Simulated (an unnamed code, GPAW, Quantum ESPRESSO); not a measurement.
# Bands by layer and vacuum level of the (100) face of CsCl-type TiAl (6-atom slab), part 6 of 8

How far below the vacuum do the levels of the (100) face of CsCl-type TiAl (6-atom slab) lie, and where along the normal do they sit?

unnamed code, Quantum ESPRESSO 7.5 and GPAW 26.7.0; DFT, LDA, plane-wave PAW, default files, scalar-relativistic (the session's first sound run).

So far, work function, upper face (eV): step 3 (relaxation, LDA) 4.16; step 4 (layer-resolved bands, DOS and potential, LDA) 4.16; step 6 (Quantum ESPRESSO: planar potential) 4.17.

## (8) Quantum ESPRESSO: bands

Level of this step: DFT, LDA, plane waves, ultrasoft GBRV pseudopotentials, scalar-relativistic (Quantum ESPRESSO).

The bands are solved at chosen points on the fixed potential, and their plane-wave coefficients give each state's share by layer.

Contents of bands.in:

```
&control
  calculation = 'bands'
  prefix = 'pes'
  outdir = './tmp'
  pseudo_dir = './pp'
  verbosity = 'high'
  tefield = .true.
  dipfield = .true.
/
&system
  ibrav = 0
  nat = 6
  ntyp = 2
  ecutwfc = 40.0
  ecutrho = 200.0
  occupations = 'smearing'
  nbnd = 31
  smearing = 'fd'
  degauss = 0.00367
  edir = 3
  emaxpos = 0.98
  eopreg = 0.04
  eamp = 0.0
/
&electrons
  conv_thr = 6e-09
  mixing_beta = 0.3
  electron_maxstep = 120
  mixing_mode = 'local-TF'
  diago_full_acc = .true.
/
ATOMIC_SPECIES
Ti 47.8670 ti_lda_v1.4.uspp.F.UPF
Al 26.9815 al_lda_v1.uspp.F.UPF
CELL_PARAMETERS angstrom
 3.179064000 0.000000000 0.000000000
 0.000000000 3.179064000 0.000000000
 0.000000000 0.000000000 21.947660000
ATOMIC_POSITIONS crystal
Ti 1.000000000 1.000000000 0.667085756
Al 0.500000000 0.500000000 0.601664825
Ti 1.000000000 1.000000000 0.532983707
Al 0.500000000 0.500000000 0.463788121
Ti 1.000000000 1.000000000 0.391364364
Al 0.500000000 0.500000000 0.318940607
K_POINTS crystal
48
 0.50000000 0.50000000 0.00000000 1
 0.47500000 0.47500000 0.00000000 1
 0.45000000 0.45000000 0.00000000 1
 0.42500000 0.42500000 0.00000000 1
 0.40000000 0.40000000 0.00000000 1
 0.37500000 0.37500000 0.00000000 1
 ! [... 40 more points ...]
 0.50000000 0.42857143 0.00000000 1
 0.50000000 0.46428571 0.00000000 1
```

On the command line:

```bash
OMP_NUM_THREADS=1 mpirun -n 8 pw.x -nk 8 -in bands.in > bands.out
```

Output:

```text
[banner, memory and clock lines left out]
Program PWSCF v.7.5 starts

          URL

     Presently no symmetry can be used with electric field

     Atomic positions and unit cell read from directory:
     ./tmp/pes.save/

     G-vector sticks info

     bravais-lattice index     =            0
     lattice parameter (alat)  =       6.0076  a.u.
     unit-cell volume          =    1496.8675 (a.u.)^3
     number of atoms/cell      =            6
     number of atomic types    =            2
     number of electrons       =        45.00
     number of Kohn-Sham states=           31
     kinetic-energy cutoff     =      40.0000  Ry
     charge density cutoff     =     200.0000  Ry
     Exchange-correlation= SLA  PZ   NOGX NOGC
                           (   1   1   0   0   0   0   0)

     celldm(1)=   6.007560  celldm(2)=   0.000000  celldm(3)=   0.000000
     celldm(4)=   0.000000  celldm(5)=   0.000000  celldm(6)=   0.000000

     crystal axes: (cart. coord. in units of alat)
               a(1) = (   1.000000   0.000000   0.000000 )
               a(2) = (   0.000000   1.000000   0.000000 )
               a(3) = (   0.000000   0.000000   6.903812 )

     reciprocal axes: (cart. coord. in units 2 pi/alat)
               b(1) = (  1.000000  0.000000  0.000000 )
               b(2) = (  0.000000  1.000000  0.000000 )
               b(3) = (  0.000000  0.000000  0.144848 )

     PseudoPot. # 1 for Ti read from file:
     ./pp/ti_lda_v1.4.uspp.F.UPF
     Pseudo is Ultrasoft + core correction, Zval = 12.0
     Generated by new atomic code, or converted to UPF format
     Using radial grid of  851 points,  6 beta functions with:
                l(1) =   0
                l(2) =   0
                l(3) =   1
                l(4) =   1
                l(5) =   2
                l(6) =   2
     Q(r) pseudized with  6 coefficients,  rinner =    1.000   1.000   1.000
                                                       1.000   1.000

     PseudoPot. # 2 for Al read from file:
     ./pp/al_lda_v1.uspp.F.UPF
     Pseudo is Ultrasoft + core correction, Zval =  3.0
     Generated by new atomic code, or converted to UPF format
     Using radial grid of  893 points,  3 beta functions with:
                l(1) =   0
                l(2) =   1
                l(3) =   2
     Q(r) pseudized with  8 coefficients,  rinner =    0.900   0.900   0.900
                                                       0.900   0.900

     atomic species   valence    mass     pseudopotential
     Ti               12.00    47.86700     Ti( 1.00)
     Al                3.00    26.98150     Al( 1.00)

     No symmetry found

                                    s                        frac. trans.

      isym =  1     identity

 cryst.   s( 1) = (     1          0          0      )
                  (     0          1          0      )
                  (     0          0          1      )

 cart.    s( 1) = (  1.0000000  0.0000000  0.0000000 )
                  (  0.0000000  1.0000000  0.0000000 )
                  (  0.0000000  0.0000000  1.0000000 )

   Cartesian axes

     site n.     atom                  positions (alat units)
         1        Ti     tau(   1) = (   1.0000000   1.0000000   4.6054346  )
         2        Al     tau(   2) = (   0.5000000   0.5000000   4.1537808  )
         3        Ti     tau(   3) = (   1.0000000   1.0000000   3.6796193  )
         4        Al     tau(   4) = (   0.5000000   0.5000000   3.2019060  )
         5        Ti     tau(   5) = (   1.0000000   1.0000000   2.7019060  )
         6        Al     tau(   6) = (   0.5000000   0.5000000   2.2019060  )

   Crystallographic axes

     site n.     atom                  positions (cryst. coord.)
         1        Ti     tau(   1) = (  1.0000000  1.0000000  0.6670858  )
         2        Al     tau(   2) = (  0.5000000  0.5000000  0.6016648  )
         3        Ti     tau(   3) = (  1.0000000  1.0000000  0.5329837  )
         4        Al     tau(   4) = (  0.5000000  0.5000000  0.4637881  )
         5        Ti     tau(   5) = (  1.0000000  1.0000000  0.3913644  )
         6        Al     tau(   6) = (  0.5000000  0.5000000  0.3189406  )

     number of k points=    48  Fermi-Dirac smearing, width (Ry)=  0.0037
                       cart. coord. in units 2pi/alat
        k(    1) = (   0.5000000   0.5000000   0.0000000), wk =   0.0416667
        k(    2) = (   0.4750000   0.4750000   0.0000000), wk =   0.0416667
        k(    3) = (   0.4500000   0.4500000   0.0000000), wk =   0.0416667
        k(    4) = (   0.4250000   0.4250000   0.0000000), wk =   0.0416667
        k(    5) = (   0.4000000   0.4000000   0.0000000), wk =   0.0416667
        k(    6) = (   0.3750000   0.3750000   0.0000000), wk =   0.0416667
        k(    7) = (   0.3500000   0.3500000   0.0000000), wk =   0.0416667
        k(    8) = (   0.3250000   0.3250000   0.0000000), wk =   0.0416667
        k(    9) = (   0.3000000   0.3000000   0.0000000), wk =   0.0416667
        k(   10) = (   0.2750000   0.2750000   0.0000000), wk =   0.0416667
        k(   11) = (   0.2500000   0.2500000   0.0000000), wk =   0.0416667
        k(   12) = (   0.2250000   0.2250000   0.0000000), wk =   0.0416667
        k(   13) = (   0.2000000   0.2000000   0.0000000), wk =   0.0416667
        k(   14) = (   0.1750000   0.1750000   0.0000000), wk =   0.0416667
        k(   15) = (   0.1500000   0.1500000   0.0000000), wk =   0.0416667
        k(   16) = (   0.1250000   0.1250000   0.0000000), wk =   0.0416667
[...]
cryst. coord.
[...]
k(   41) = (   0.5000000   0.2142857   0.0000000), wk =   0.0416667
        k(   42) = (   0.5000000   0.2500000   0.0000000), wk =   0.0416667
        k(   43) = (   0.5000000   0.2857143   0.0000000), wk =   0.0416667
        k(   44) = (   0.5000000   0.3214286   0.0000000), wk =   0.0416667
        k(   45) = (   0.5000000   0.3571429   0.0000000), wk =   0.0416667
        k(   46) = (   0.5000000   0.3928571   0.0000000), wk =   0.0416667
        k(   47) = (   0.5000000   0.4285714   0.0000000), wk =   0.0416667
        k(   48) = (   0.5000000   0.4642857   0.0000000), wk =   0.0416667

     Dense  grid:    71563 G-vectors     FFT dimensions: (  27,  27, 192)

     Smooth grid:    51031 G-vectors     FFT dimensions: (  25,  25, 180)

     Check: negative core charge=   -0.000002

     The potential is recalculated from file :
     ./tmp/pes.save/charge-density

     negative rho (up, down):  5.412E-03 0.000E+00

     Adding external electric field

     Computed dipole along edir(3) :
        Elec. dipole          0.2619 Ry au,          0.6657 Debye
        Ion. dipole           0.2613 Ry au,          0.6641 Debye
        Dipole               -0.0774 Ry au,         -0.1969 Debye
        Dipole field         -0.0007 Ry au,

        Potential amp.        0.0518 Ry
        Total length         39.8161 bohr

     Starting wfcs are   42 randomized atomic wfcs

     Band Structure Calculation
     Davidson diagonalization with overlap

     Computing kpt #:     1  of     6 on this pool

     Computing kpt #:     2  of     6 on this pool

     Computing kpt #:     3  of     6 on this pool

     Computing kpt #:     4  of     6 on this pool

     Computing kpt #:     5  of     6 on this pool

     Computing kpt #:     6  of     6 on this pool

     ethr =  1.33E-11,  avg # of iterations = 67.5

     End of band structure calculation

          k = 0.5000 0.5000 0.0000 (  6392 PWs)   bands (ev):

   -53.6462 -53.5504 -53.2986 -30.2924 -30.2924 -30.2903 -30.2065 -30.2065
   -30.2065 -30.0219 -30.0219 -29.8581  -2.1339  -1.2415  -0.2115  -0.2115
     0.1290   0.2481   0.2481   1.2324   1.2324   1.7433   3.0125   3.1230
     3.7573   3.7573   4.5581   4.5581   4.8000   5.2812   5.4486

          k = 0.4750 0.4750 0.0000 (  6432 PWs)   bands (ev):

   -53.6464 -53.5506 -53.2988 -30.2919 -30.2915 -30.2903 -30.2067 -30.2057
   -30.2056 -30.0211 -30.0210 -29.8584  -2.1524  -1.2656  -0.2847  -0.1992
     0.1815   0.2327   0.2567   1.1309   1.2397   1.8248   3.0200   3.1794
     3.7509   3.7580   4.4973   4.5165   4.7918   5.3086   5.3401

          k = 0.4500 0.4500 0.0000 (  6454 PWs)   bands (ev):

   -53.6469 -53.5511 -53.2993 -30.2917 -30.2889 -30.2888 -30.2074 -30.2033
   -30.2029 -30.0187 -30.0182 -29.8590  -2.2131  -1.3423  -0.4332  -0.1623
     0.1361   0.2823   0.3402   0.9298   1.2617   1.9811   3.0368   3.3256
     3.7326   3.7602   4.3488   4.4086   4.7445   5.0820   5.3402

          k = 0.4250 0.4250 0.0000 (  6448 PWs)   bands (ev):

   -53.6478 -53.5520 -53.3003 -30.2926 -30.2851 -30.2847 -30.2086 -30.1994
   -30.1985 -30.0147 -30.0137 -29.8601  -2.3274  -1.4790  -0.6108  -0.1013
     0.0695   0.3241   0.4885   0.7342   1.2977   2.1410   3.0560   3.5031
     3.7056   3.7638   4.1547   4.2648   4.6425   4.7998   4.9849

          k = 0.4000 0.4000 0.0000 (  6462 PWs)   bands (ev):

   -53.6490 -53.5532 -53.3015 -30.2941 -30.2798 -30.2789 -30.2101 -30.1940
   -30.1924 -30.0092 -30.0075 -29.8616  -2.5053  -1.6753  -0.8175  -0.0168
     0.0417   0.3811   0.5939   0.6488   1.3472   2.2827   3.0703   3.6264
     3.6893   3.7682   3.9355   4.1075   4.5171   4.5236   4.5762

          k = 0.3750 0.3750 0.0000 (  6448 PWs)   bands (ev):

   -53.6505 -53.5548 -53.3031 -30.2959 -30.2732 -30.2716 -30.2121 -30.1873
[...]
3.6762   3.7160   3.7701   3.9527   4.1814   4.2622   4.4670

          k = 0.3500 0.3500 0.0000 (  6438 PWs)   bands (ev):

[...]
3.5849   3.5967   3.7406   3.8319   3.8602   4.0255   4.5039

          k = 0.3250 0.3250 0.0000 (  6442 PWs)   bands (ev):

[...]
3.4139   3.5671   3.6281   3.6598   3.7353   3.8840   4.5697

          k = 0.3000 0.3000 0.0000 (  6412 PWs)   bands (ev):

[...]
3.2620   3.5022   3.5184   3.5527   3.6003   3.8853   4.6156

          k = 0.2750 0.2750 0.0000 (  6413 PWs)   bands (ev):

[...]
3.2046   3.3479   3.4158   3.4602   3.6232   3.9186   4.6257

          k = 0.2500 0.2500 0.0000 (  6391 PWs)   bands (ev):

[...]
3.1803   3.2154   3.3330   3.4577   3.6674   3.9657   4.5975

          k = 0.2250 0.2250 0.0000 (  6391 PWs)   bands (ev):

[...]
3.0508   3.2451   3.2805   3.5410   3.7251   4.0232   4.5334

          k = 0.2000 0.2000 0.0000 (  6373 PWs)   bands (ev):

[...]
3.1888   3.2588   3.3166   3.6863   3.7975   4.0887   4.4353

          k = 0.1750 0.1750 0.0000 (  6373 PWs)   bands (ev):

[...]
3.2677   3.3379   3.4691   3.8160   3.9181   4.1590   4.3109

          k = 0.1500 0.1500 0.0000 (  6385 PWs)   bands (ev):

[...]
3.3034   3.5248   3.6153   3.9041   4.0850   4.2070   4.2305

          k = 0.1250 0.1250 0.0000 (  6381 PWs)   bands (ev):

[...]
3.3586   3.6064   3.7716   3.9685   4.1653   4.2818   4.2994

[...]
k = 0.5000 0.2143 0.0000 (  6424 PWs)   bands (ev):

[...]
3.2597   3.3781   3.6891   3.9496   4.0206   4.1809   4.5579

          k = 0.5000 0.2500 0.0000 (  6444 PWs)   bands (ev):

[...]
3.2472   3.4410   3.7770   4.0227   4.0689   4.1555   4.8032

          k = 0.5000 0.2857 0.0000 (  6428 PWs)   bands (ev):

[...]
3.4251   3.5017   3.8358   3.9455   4.1573   4.2619   5.0495

          k = 0.5000 0.3214 0.0000 (  6432 PWs)   bands (ev):

[...]
3.5550   3.7024   3.8375   3.8854   4.3009   4.3382   5.2890

          k = 0.5000 0.3571 0.0000 (  6452 PWs)   bands (ev):

[...]
3.7604   3.7687   3.8183   4.1257   4.3995   4.4618   5.4751

          k = 0.5000 0.3929 0.0000 (  6432 PWs)   bands (ev):

[...]
-30.1888 -30.0247 -30.0037 -29.8601  -2.2835  -1.4388  -0.5720  -0.1897
    -0.1082   0.3313   0.5553   0.8293   1.2058   2.1454   3.0806   3.5021
     3.7215   3.7665   4.0406   4.4577   4.5264   4.6229   5.4909

          k = 0.5000 0.4286 0.0000 (  6444 PWs)   bands (ev):

   -53.6469 -53.5511 -53.2993 -30.2935 -30.2913 -30.2845 -30.2077 -30.2074
   -30.1985 -30.0232 -30.0137 -29.8590  -2.2043  -1.3339  -0.4137  -0.1993
     0.0836   0.2689   0.3847   0.9887   1.2004   1.9868   3.0458   3.3280
     3.7349   3.7600   4.2744   4.5093   4.7268   4.9573   5.3945

          k = 0.5000 0.4643 0.0000 (  6428 PWs)   bands (ev):

   -53.6464 -53.5506 -53.2988 -30.2927 -30.2910 -30.2899 -30.2068 -30.2067
   -30.2045 -30.0223 -30.0198 -29.8584  -2.1521  -1.2653  -0.2785  -0.2081
     0.1907   0.2064   0.2736   1.1484   1.2201   1.8270   3.0212   3.1801
     3.7511   3.7578   4.4707   4.5452   4.7890   5.3105   5.3170

     XML data file, pseudopotentials, collected wavefunctions

```

A(k,E), total over k along the path and E. Zero: Fermi level.

Ten even steps from '_' (0.0 eV⁻¹) to '@' (10.0 eV⁻¹), each cell a mean:
```
__..==++....::::++##==..__..==****++::::..::..::++**==::::__
====**@@@@**--======--========++****++==--====++==--##**====
::::..::==**##**==--------------==****++++++**++==**==::::::
::......::==++++====++++++++==--------++++==..::::::____..::
____..::::::::::::--::......::--::..::--==****====::::..____
__....______..::........::......::--------::--==::____....__
..____..::::::::======------====::....____..____::::..____..
==--....::::--==::::........::::::::....::......__..::::--==
__..------++--..::..__________..--..__..________::::----..__
++++--++==--..______..::::::..____..::........::::::::::==++
++----::____....__________________::::____________..::--==++
__::..__________..______________........______........::::__
____....__________..__________..______....::....__..::______
::::..__..__________....::....__________________--::__..::::
____....__..____________________________::::----......______
..::....__....________________________::..::......____..::..
____......__....__________________....__::::..__..::..______
__________..____..______________..____....::::....__________
________..__..____..::......::..____..______________________
__________..__..__________________..__..____________________
____________..__..______________..__..______________________
______________..__..::______....__..________________________
```
Columns: k along the path (Å⁻¹) from 0 to 3.37; rows upwards: E (eV) from -7.7 to 1.50.

Peaks of A(k,E) at the labelled points: for each region the eleven nearest the zero at most, each over 6 % of that point's highest, and the highest may be left out; weight and spread sum the levels within three half widths or 0.3 eV, so near peaks share levels. Peaks of the spectral function, the first 40 of 108 rows:

```
point  weight on  E (eV)  A (1/eV)  weight near the peak  rms spread of levels (eV)
    M      total   -2.66     8.488                     3                      0.056
    M      total   -2.54      13.9                     3                      0.056
    M      total   -1.56     12.66                     2                          0
    M      total   -1.04     6.536                     1                          0
    M      total    0.24     7.394                     2                      0.055
    M      total    0.34     7.519                     2                      0.055
    M      total    0.98     12.54                     2                          0
    M        top   -4.02     1.142                 0.178                          0
    M        top      -3     5.138                 0.782                          0
    M        top   -2.66     5.785                 1.619                       0.06
    M        top   -2.54     6.202                 1.619                       0.06
    M        top   -1.04     2.299                 0.358                          0
    M        top    0.22     3.082                  0.51                      0.026
    M        top    0.98     8.187                 1.316                          0
    M     middle   -4.02     1.445                 0.226                          0
    M     middle      -3     6.555                 1.018                          0
    M     middle   -2.54     5.537                 1.011                      0.046
    M     middle   -1.56     1.565                  0.24                          0
    M     middle   -1.04     3.263                 0.508                          0
    M     middle    0.24     1.342                 0.351                      0.055
    M     middle    0.34     1.306                 0.351                      0.055
    M     middle    0.98     3.372                 0.537                          0
    M     bottom   -4.02     3.734                 0.596                          0
    M     bottom      -3     1.326                   0.2                          0
    M     bottom   -2.54      2.16                 0.371                      0.039
    M     bottom   -1.56      10.9                 1.739                          0
    M     bottom   -1.04     0.974                 0.134                          0
    M     bottom    0.24     3.103                 1.138                       0.05
    M     bottom    0.34     5.451                 1.138                       0.05
    M     bottom    0.98     0.977                 0.146                          0
    Γ      total   -6.46     6.209                     1                          0
    Γ      total   -4.26     6.345                     1                          0
    Γ      total   -2.48     6.324                     1                          0
    Γ      total   -1.38     10.72                     2                      0.023
    Γ      total   -0.96     6.688                     1                          0
    Γ      total   -0.54      6.65                     1                          0
    Γ      total    0.06     7.734                     3                      0.073
    Γ      total     0.2     13.38                     3                      0.073
    Γ      total    0.64     7.768                     3                      0.077
    Γ      total     0.8     13.49                     3                      0.077
```

Levels are drawn here with a half width of 0.05 eV, so heights of A(k,E) don't compare between steps with other widths.

(Part 6 of 8 ends here.)

[Logs are printed without paths, hosts, clocks, repeated set-up lines and the standing remarks that a program may print on its own settings, such as how far it seeks lower states.]

[Hosts, paths, dates, database ids (printed as entryN), source tags and the programs' standing remarks are cut or masked in the printed files.]

[Maps of the electrostatic potential energy from the unnamed code leave out the sawtooth potential of an applied field or a dipole correction, so their vacuum need not be flat; work functions include it.]
